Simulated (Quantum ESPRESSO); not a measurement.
# Bilayer T-MoS2: surface electronic structure, part 6 of 7

Aim: the bands that angle-resolved photoemission would see on bilayer T-MoS2, and the vacuum level.

Quantum ESPRESSO 7.5; DFT, PBE, plane waves, ultrasoft GBRV pseudopotentials, scalar-relativistic.

So far, work function, upper face (eV): step 5 (planar potential and vacuum level) 5.13.

## (7) Bands by layer (continued)

Peaks of A(k,E) at the labelled points: for each region the eleven nearest the zero at most, each over 6 % of that point's highest, and the highest may be left out; weight and spread sum the levels within three half widths or 0.3 eV, so near peaks share levels. Peaks of the spectral function, the first 40 of 60 rows:

| point | weight on | E (eV) | A (1/eV) | weight near the peak | rms spread of levels (eV) |
| --- | --- | --- | --- | --- | --- |
| K | total | -5.6 | 9.788 | 6 | 0.103 |
| K | total | -4.2 | 5.365 | 4 | 0.163 |
| K | total | -3.88 | 5.759 | 6 | 0.275 |
| K | total | -3.54 | 5.21 | 4 | 0.173 |
| K | total | 0.46 | 6.007 | 4 | 0.146 |
| K | total | 1.08 | 4.8 | 3 | 0.212 |
| K | top | -5.64 | 3.126 | 1.781 | 0.082 |
| K | top | -4.18 | 1.622 | 1.53 | 0.156 |
| K | top | -3.88 | 2.482 | 1.969 | 0.236 |
| K | top | -3.56 | 1.366 | 1.43 | 0.16 |
| K | top | 0.46 | 2.419 | 1.534 | 0.139 |
| K | top | 1.08 | 2.045 | 1.225 | 0.205 |
| K | middle | -5.56 | 3.926 | 2.438 | 0.128 |
| K | middle | -4.2 | 2.132 | 0.94 | 0.044 |
| K | middle | -3.54 | 2.512 | 1.14 | 0.042 |
| K | middle | 0.46 | 1.168 | 0.931 | 0.168 |
| K | middle | 1.08 | 0.71 | 0.549 | 0.225 |
| Γ | total | -6.82 | 2.272 | 1 | 0 |
| Γ | total | -6.2 | 2.293 | 1 | 0 |
| Γ | total | -3.66 | 10.65 | 5 | 0.009 |
| Γ | total | -2.5 | 2.45 | 1 | 0 |
| Γ | total | -1.3 | 3.068 | 1 | 0 |
| Γ | total | -0.8 | 9.505 | 5 | 0.105 |
| Γ | total | 0 | 8.476 | 4 | 0.039 |
| Γ | top | -6.82 | 0.774 | 0.336 | 0 |
| Γ | top | -6.2 | 0.935 | 0.413 | 0 |
| Γ | top | -3.66 | 3.981 | 1.87 | 0.009 |
| Γ | top | -2.5 | 0.895 | 0.364 | 0 |
| Γ | top | -1.3 | 1.201 | 0.39 | 0 |
| Γ | top | -0.8 | 3.978 | 1.991 | 0.087 |
| Γ | top | 0 | 2.316 | 1.068 | 0.039 |
| Γ | middle | -6.82 | 0.724 | 0.328 | 0 |
| Γ | middle | -6.2 | 0.423 | 0.174 | 0 |
| Γ | middle | -3.66 | 2.688 | 1.26 | 0.01 |
| Γ | middle | -2.5 | 0.661 | 0.272 | 0 |
| Γ | middle | -1.3 | 0.665 | 0.219 | 0 |
| Γ | middle | -0.78 | 1.571 | 1.017 | 0.131 |
| Γ | middle | -0.54 | 1.652 | 1.017 | 0.131 |
| Γ | middle | 0 | 3.843 | 1.864 | 0.039 |
| M | total | -4.74 | 2.945 | 2 | 0.151 |

States with weight above 0.08 nearest the zero at K of the zone, within the window kept, -7.1 to 3.1 eV (levels that the program groups as degenerate share a row):

| E (eV) | weight, total | weight, top | weight, middle |
| --- | --- | --- | --- |
| -5.55 | 1.00 | 0.15 | 0.71 |
| -5.54 | 2.00 | 0.54 | 0.92 |
| -4.21 | 2.00 | 0.54 | 0.92 |
| -3.88 | 2.00 | 0.99 | 0.02 |
| -3.54 | 2.00 | 0.44 | 1.12 |
| 0.23 | 1.00 | 0.33 | 0.34 |
| 0.46 | 2.00 | 0.84 | 0.32 |
| 0.64 | 1.00 | 0.36 | 0.28 |
| 1.09 | 2.00 | 0.86 | 0.27 |
| 3.05 | 1.00 | 0.36 | 0.27 |

States with weight above 0.08 nearest the zero at Γ of the zone, within the window kept, -7.1 to 3.1 eV (levels that the program groups as degenerate share a row):

| E (eV) | weight, total | weight, top | weight, middle |
| --- | --- | --- | --- |
| -3.67 | 1.00 | 0.30 | 0.41 |
| -3.66 | 2.00 | 0.78 | 0.43 |
| -3.64 | 2.00 | 0.79 | 0.42 |
| -2.50 | 1.00 | 0.36 | 0.27 |
| -1.32 | 1.00 | 0.39 | 0.22 |
| -0.80 | 2.00 | 0.86 | 0.27 |
| -0.79 | 2.00 | 0.88 | 0.25 |
| -0.53 | 1.00 | 0.25 | 0.50 |
| -0.04 | 2.00 | 0.53 | 0.94 |
| 0.04 | 2.00 | 0.54 | 0.93 |

States with weight above 0.08 nearest the zero at M of the zone, within the window kept, -7.1 to 3.1 eV (levels that the program groups as degenerate share a row):

| E (eV) | weight, total | weight, top | weight, middle |
| --- | --- | --- | --- |
| -3.89 | 1.00 | 0.35 | 0.31 |
| -2.85 | 1.00 | 0.34 | 0.33 |
| -2.80 | 1.00 | 0.28 | 0.45 |
| -2.31 | 1.00 | 0.41 | 0.19 |
| -2.14 | 1.00 | 0.35 | 0.30 |
| -1.52 | 1.00 | 0.27 | 0.45 |
| -1.36 | 1.00 | 0.27 | 0.45 |
| 1.36 | 2.00 | 0.98 | 0.05 |
| 1.87 | 1.00 | 0.40 | 0.21 |
| 2.02 | 1.00 | 0.41 | 0.18 |

## (8) Constant-energy maps: self-consistent run

Analysers record intensity over the zone at fixed energy, so the same weights are taken on a square grid of wave vectors.

scf.in reads:

```
&control
  calculation = 'scf'
  prefix = 'pes'
  outdir = './tmp'
  pseudo_dir = './pp'
  tprnfor = .true.
/
&system
  ibrav = 0
  nat = 6
  ntyp = 2
  ecutwfc = 40.0
  ecutrho = 200.0
  occupations = 'smearing'
  nbnd = 34
  smearing = 'fd'
  degauss = 0.00147
/
&electrons
  conv_thr = 3.6e-08
  mixing_beta = 0.3
  electron_maxstep = 120
  mixing_mode = 'local-TF'
/
ATOMIC_SPECIES
S 32.0600 s_pbe_v1.4.uspp.F.UPF
Mo 95.9500 mo_pbe_v1.uspp.F.UPF
CELL_PARAMETERS angstrom
 3.129869550 0.000000000 0.000000000
 -1.564934780 2.710546540 0.000000000
 0.000000000 0.000000000 24.172495000
ATOMIC_POSITIONS crystal
S 0.000000000 0.000000000 0.692690520
Mo 0.333333330 0.666666670 0.626110720
S 0.666666670 0.333333330 0.559408280
S 0.333333330 0.666666670 0.440591720
Mo 0.666666670 0.333333330 0.373889280
S 0.000000000 0.000000000 0.307309480
K_POINTS automatic
12 12 1 0 0 0
```

Started as:

```console
$ OMP_NUM_THREADS=1 mpirun -n 4 pw.x -nk 4 -in scf.in > scf.out
```

The program printed:

```text
[banner, memory and clock lines left out]
Program PWSCF v.7.5 starts

          URL

     Message from routine setup:
     using ibrav=0 with symmetry is DISCOURAGED, use correct ibrav instead

     G-vector sticks info

     bravais-lattice index     =            0
     lattice parameter (alat)  =       5.9146  a.u.
     unit-cell volume          =    1383.8888 (a.u.)^3
     number of atoms/cell      =            6
     number of atomic types    =            2
     number of electrons       =        52.00
     number of Kohn-Sham states=           34
     kinetic-energy cutoff     =      40.0000  Ry
     charge density cutoff     =     200.0000  Ry
     scf convergence threshold =      3.6E-08
     mixing beta               =       0.3000
     number of iterations used =            8  local-TF  mixing
     Exchange-correlation= SLA  PW   PBE  PBE
                           (   1   4   3   4   0   0   0)

     celldm(1)=   5.914596  celldm(2)=   0.000000  celldm(3)=   0.000000
     celldm(4)=   0.000000  celldm(5)=   0.000000  celldm(6)=   0.000000

     crystal axes: (cart. coord. in units of alat)
               a(1) = (   1.000000   0.000000   0.000000 )
               a(2) = (  -0.500000   0.866025   0.000000 )
               a(3) = (   0.000000   0.000000   7.723164 )

     reciprocal axes: (cart. coord. in units 2 pi/alat)
               b(1) = (  1.000000  0.577350 -0.000000 )
               b(2) = (  0.000000  1.154701  0.000000 )
               b(3) = (  0.000000 -0.000000  0.129481 )

     PseudoPot. # 1 for S  read from file:
     ./pp/s_pbe_v1.4.uspp.F.UPF
     Pseudo is Ultrasoft + core correction, Zval =  6.0
     Generated by new atomic code, or converted to UPF format
     Using radial grid of  907 points,  6 beta functions with:
                l(1) =   0
                l(2) =   0
                l(3) =   1
                l(4) =   1
                l(5) =   2
                l(6) =   2
     Q(r) pseudized with  8 coefficients,  rinner =    1.300   1.300   1.300
                                                       1.300   1.300

     PseudoPot. # 2 for Mo read from file:
     ./pp/mo_pbe_v1.uspp.F.UPF
     Pseudo is Ultrasoft + core correction, Zval = 14.0
     Generated by new atomic code, or converted to UPF format
     Using radial grid of  889 points,  6 beta functions with:
                l(1) =   0
                l(2) =   0
                l(3) =   1
                l(4) =   1
                l(5) =   2
                l(6) =   2
     Q(r) pseudized with  6 coefficients,  rinner =    1.000   1.000   1.000
                                                       1.000   1.000

     atomic species   valence    mass     pseudopotential
     S                 6.00    32.06000     S ( 1.00)
     Mo               14.00    95.95000     Mo( 1.00)

     12 Sym. Ops., with inversion, found

   Cartesian axes

     site n.     atom                  positions (alat units)
         1        S      tau(   1) = (   0.0000000   0.0000000   5.3497623  )
         2        Mo     tau(   2) = (  -0.0000000   0.5773503   4.8355556  )
         3        S      tau(   3) = (   0.5000000   0.2886751   4.3204017  )
         4        S      tau(   4) = (  -0.0000000   0.5773503   3.4027620  )
         5        Mo     tau(   5) = (   0.5000000   0.2886751   2.8876081  )
         6        S      tau(   6) = (   0.0000000   0.0000000   2.3734014  )

     number of k points=    19  Fermi-Dirac smearing, width (Ry)=  0.0015
                       cart. coord. in units 2pi/alat
        k(    1) = (   0.0000000   0.0000000   0.0000000), wk =   0.0138889
        k(    2) = (   0.0000000   0.0962250   0.0000000), wk =   0.0833333
        k(    3) = (   0.0000000   0.1924501   0.0000000), wk =   0.0833333
        k(    4) = (   0.0000000   0.2886751   0.0000000), wk =   0.0833333
        k(    5) = (   0.0000000   0.3849002   0.0000000), wk =   0.0833333
        k(    6) = (   0.0000000   0.4811252   0.0000000), wk =   0.0833333
        k(    7) = (   0.0000000  -0.5773503   0.0000000), wk =   0.0416667
        k(    8) = (   0.0833333   0.1443376   0.0000000), wk =   0.0833333
        k(    9) = (   0.0833333   0.2405626   0.0000000), wk =   0.1666667
        k(   10) = (   0.0833333   0.3367877   0.0000000), wk =   0.1666667
        k(   11) = (   0.0833333   0.4330127   0.0000000), wk =   0.1666667
        k(   12) = (   0.0833333   0.5292377   0.0000000), wk =   0.1666667
        k(   13) = (   0.1666667   0.2886751   0.0000000), wk =   0.0833333
        k(   14) = (   0.1666667   0.3849002   0.0000000), wk =   0.1666667
        k(   15) = (   0.1666667   0.4811252   0.0000000), wk =   0.1666667
        k(   16) = (   0.1666667   0.5773503   0.0000000), wk =   0.0833333
        k(   17) = (   0.2500000   0.4330127   0.0000000), wk =   0.0833333
        k(   18) = (   0.2500000   0.5292377   0.0000000), wk =   0.1666667
        k(   19) = (   0.3333333   0.5773503   0.0000000), wk =   0.0277778

     Dense  grid:    65959 G-vectors     FFT dimensions: (  27,  27, 216)

     Smooth grid:    47205 G-vectors     FFT dimensions: (  24,  24, 192)

     Initial potential from superposition of free atoms

     starting charge      51.9977, renormalised to      52.0000

     negative rho (up, down):  2.792E-03 0.000E+00
     Starting wfcs are   42 randomized atomic wfcs

     per-process dynamical memory:    66.5 Mb

     Self-consistent Calculation

     iteration #  1     ecut=    40.00 Ry     beta= 0.30
     Davidson diagonalization with overlap
     ethr =  1.00E-02,  avg # of iterations =  2.2

     Threshold (ethr) on eigenvalues was too large:
     Diagonalizing with lowered threshold

     Davidson diagonalization with overlap
     ethr =  2.99E-04,  avg # of iterations =  3.2

     negative rho (up, down):  1.704E-03 0.000E+00

     total energy              =    -375.37388246 Ry
     estimated scf accuracy    <       0.20295226 Ry

     iteration #  2     ecut=    40.00 Ry     beta= 0.30
     Davidson diagonalization with overlap
     ethr =  3.90E-04,  avg # of iterations =  1.0

     negative rho (up, down):  1.477E-04 0.000E+00

     total energy              =    -375.30270314 Ry
     estimated scf accuracy    <       0.15080460 Ry

     iteration #  3     ecut=    40.00 Ry     beta= 0.30
     Davidson diagonalization with overlap
     ethr =  2.90E-04,  avg # of iterations =  2.0

     negative rho (up, down):  1.919E-04 0.000E+00

     total energy              =    -375.33537612 Ry
     estimated scf accuracy    <       0.02311719 Ry

     iteration #  4     ecut=    40.00 Ry     beta= 0.30
[...]
total energy              =    -375.33611169 Ry
     estimated scf accuracy    <       0.00297759 Ry

     iteration #  7     ecut=    40.00 Ry     beta= 0.30
     Davidson diagonalization with overlap
     ethr =  5.73E-06,  avg # of iterations =  1.7

     negative rho (up, down):  6.327E-04 0.000E+00

     total energy              =    -375.33544109 Ry
     estimated scf accuracy    <       0.00200247 Ry

     iteration #  8     ecut=    40.00 Ry     beta= 0.30
     Davidson diagonalization with overlap
     ethr =  3.85E-06,  avg # of iterations =  2.4

     negative rho (up, down):  1.935E-03 0.000E+00

     total energy              =    -375.33578513 Ry
     estimated scf accuracy    <       0.00071848 Ry

     iteration #  9     ecut=    40.00 Ry     beta= 0.30
     Davidson diagonalization with overlap
     ethr =  1.38E-06,  avg # of iterations =  1.9

     negative rho (up, down):  2.816E-03 0.000E+00

     total energy              =    -375.33574157 Ry
     estimated scf accuracy    <       0.00044803 Ry

     iteration # 10     ecut=    40.00 Ry     beta= 0.30
     Davidson diagonalization with overlap
     ethr =  8.62E-07,  avg # of iterations =  2.5

     negative rho (up, down):  2.652E-03 0.000E+00

     total energy              =    -375.33592168 Ry
     estimated scf accuracy    <       0.00017539 Ry

     iteration # 11     ecut=    40.00 Ry     beta= 0.30
     Davidson diagonalization with overlap
     ethr =  3.37E-07,  avg # of iterations =  1.0

     negative rho (up, down):  2.707E-03 0.000E+00

     total energy              =    -375.33585403 Ry
     estimated scf accuracy    <       0.00021065 Ry

     iteration # 12     ecut=    40.00 Ry     beta= 0.30
     Davidson diagonalization with overlap
     ethr =  3.37E-07,  avg # of iterations =  2.0

     negative rho (up, down):  2.776E-03 0.000E+00

     total energy              =    -375.33587259 Ry
     estimated scf accuracy    <       0.00001129 Ry

     iteration # 13     ecut=    40.00 Ry     beta= 0.30
     Davidson diagonalization with overlap
     ethr =  2.17E-08,  avg # of iterations =  3.2

     negative rho (up, down):  2.811E-03 0.000E+00

     total energy              =    -375.33587675 Ry
     estimated scf accuracy    <       0.00000140 Ry

     iteration # 14     ecut=    40.00 Ry     beta= 0.30
     Davidson diagonalization with overlap
     ethr =  2.68E-09,  avg # of iterations =  2.5

     negative rho (up, down):  2.837E-03 0.000E+00

     total energy              =    -375.33587659 Ry
     estimated scf accuracy    <       0.00000206 Ry

     iteration # 15     ecut=    40.00 Ry     beta= 0.30
     Davidson diagonalization with overlap
     ethr =  2.68E-09,  avg # of iterations =  2.1

     negative rho (up, down):  2.839E-03 0.000E+00

     End of self-consistent calculation

          k = 0.0000 0.0000 0.0000 (  5857 PWs)   bands (ev):

   -58.3590 -58.3590 -32.4419 -32.4419 -32.2861 -32.2861 -32.2861 -32.2861
   -11.6941 -11.4898 -10.6017 -10.3193  -3.4451  -2.8176  -0.2827  -0.2713
    -0.2713  -0.2586  -0.2586   0.8795   2.0681   2.5839   2.5839   2.5928
     2.5928   2.8502   3.3449   3.3449   3.4223   3.4223   6.6140   6.6140
     6.6933   6.6933

          k = 0.0000 0.0962 0.0000 (  5857 PWs)   bands (ev):

   -58.3559 -58.3559 -32.4361 -32.4361 -32.3157 -32.3157 -32.2929 -32.2929
   -11.5805 -11.3763 -10.5535 -10.2807  -3.3024  -2.6745  -0.9822  -0.6585
    -0.2083  -0.1920   0.3435   1.1182   1.8694   1.9251   2.1940   2.2097
     2.2267   2.7065   3.5258   3.6739   3.6939   3.7686   6.2661   6.3463
     6.5415   6.6541

          k = 0.0000 0.1925 0.0000 (  5858 PWs)   bands (ev):

   -58.3475 -58.3475 -32.4204 -32.4204 -32.3956 -32.3956 -32.3112 -32.3112
   -11.2555 -11.0526 -10.4153 -10.1707  -2.9185  -2.2986  -1.5998  -1.2388
    -0.0915  -0.0648   0.3480   0.5525   0.9612   1.4247   1.7254   1.7721
     2.1124   2.4419   3.6367   3.9553   4.0774   4.1707   5.7896   5.9958
     6.4622   6.6174

          k = 0.0000 0.2887 0.0000 (  5894 PWs)   bands (ev):

   -58.3360 -58.3360 -32.5039 -32.5038 -32.3983 -32.3982 -32.3362 -32.3362
   -10.7755 -10.5796 -10.1987  -9.9984  -2.5769  -2.0749  -1.8236  -1.3546
    -0.9619  -0.8328  -0.1122  -0.0720   0.8705   1.1448   1.5696   1.6350
     1.7672   1.9848   3.8140   4.1926   4.2684   4.3683   5.8886   6.3575
     6.5016   6.6955

          k = 0.0000 0.3849 0.0000 (  5888 PWs)   bands (ev):

[...]
6.8273   7.0788

          k = 0.0000 0.4811 0.0000 (  5896 PWs)   bands (ev):

[...]
7.1292   7.6834

          k = 0.0000-0.5774 0.0000 (  5932 PWs)   bands (ev):

[...]
7.4596   7.8973

          k = 0.0833 0.1443 0.0000 (  5856 PWs)   bands (ev):

[...]
6.3239   6.4694

          k = 0.0833 0.2406 0.0000 (  5879 PWs)   bands (ev):

[...]
6.4190   6.4932

          k = 0.0833 0.3368 0.0000 (  5906 PWs)   bands (ev):

[...]
6.7123   7.0767

          k = 0.0833 0.4330 0.0000 (  5912 PWs)   bands (ev):

[...]
7.0703   7.6187

          k = 0.0833 0.5292 0.0000 (  5932 PWs)   bands (ev):

[...]
7.3968   7.8846

          k = 0.1667 0.2887 0.0000 (  5904 PWs)   bands (ev):

[...]
6.6734   7.0907

          k = 0.1667 0.3849 0.0000 (  5927 PWs)   bands (ev):

[...]
7.0990   7.6308

          k = 0.1667 0.4811 0.0000 (  5940 PWs)   bands (ev):

[...]
7.3091   7.8211

          k = 0.1667 0.5774 0.0000 (  5956 PWs)   bands (ev):

[...]
7.4271   7.7308

          k = 0.2500 0.4330 0.0000 (  5924 PWs)   bands (ev):

[...]
7.2727   7.7937

          k = 0.2500 0.5292 0.0000 (  5951 PWs)   bands (ev):

   -58.3087 -58.3087 -32.6374 -32.6374 -32.5142 -32.5142 -32.3467 -32.3466
    -9.5375  -9.4867  -9.2719  -9.2266  -2.8455  -2.7661  -2.2989  -2.1596
    -1.4711  -1.4061  -1.1037  -0.7405  -0.7004  -0.2996  -0.1560   0.2564
     3.1848   3.3661   4.0141   4.0656   4.8822   4.9189   5.8706   6.2282
     7.1575   7.4697

          k = 0.3333 0.5774 0.0000 (  5982 PWs)   bands (ev):

   -58.3072 -58.3072 -32.5849 -32.5849 -32.5848 -32.5848 -32.3438 -32.3438
    -9.3318  -9.3318  -9.3011  -9.3011  -2.4411  -2.2903  -2.2903  -2.1703
    -2.1559  -2.1559  -0.8261  -0.8261  -0.5003  -0.5002  -0.1523  -0.1523
     3.6133   3.8415   3.8415   4.0260   4.4752   4.4752   6.4326   6.6604
     6.6604   6.9882

     the Fermi energy is     3.3834 ev

!    total energy              =    -375.33587692 Ry
     estimated scf accuracy    <       0.00000003 Ry
     smearing contrib. (-TS)   =      -0.00031347 Ry
     internal energy E=F+TS    =    -375.33556345 Ry

     The total energy is F=E-TS. E is the sum of the following terms:
     one-electron contribution =   -2547.53305366 Ry
     hartree contribution      =    1281.30303529 Ry
     xc contribution           =     -72.57604135 Ry
     ewald contribution        =     963.47049627 Ry

     convergence has been achieved in  15 iterations

     negative rho (up, down):  2.839E-03 0.000E+00

     Forces acting on atoms (cartesian axes, Ry/au):

     atom    1 type  1   force =     0.00000000   -0.00000000    0.00338502
     atom    2 type  2   force =     0.00000000    0.00000000    0.00182087
     atom    3 type  1   force =     0.00000000    0.00000000   -0.00012856
     atom    4 type  1   force =     0.00000000    0.00000000    0.00012856
     atom    5 type  2   force =    -0.00000000    0.00000000   -0.00182087
     atom    6 type  1   force =     0.00000000    0.00000000   -0.00338502

     Total force =     0.005439     Total SCF correction =     0.000637
     SCF correction compared to forces is large: reduce conv_thr to get better values

     XML data file, charge density, pseudopotentials, collected wavefunctions

                                        0.00s GPU  (     261 calls)
```

It took 38 s on 4 MPI ranks of AMD EPYC 7R43, shared host.

(Continued in part 7 of 7.)

[Logs are printed without paths, hosts, clocks, repeated set-up lines and the standing remarks that a program may print on its own settings, such as how far it seeks lower states.]

[Hosts, paths, dates, database ids (printed as entryN), source tags and the programs' standing remarks are cut or masked in the printed files.]

[Maps of the electrostatic potential energy from the unnamed code leave out the sawtooth potential of an applied field or a dipole correction, so their vacuum need not be flat; work functions include it.]
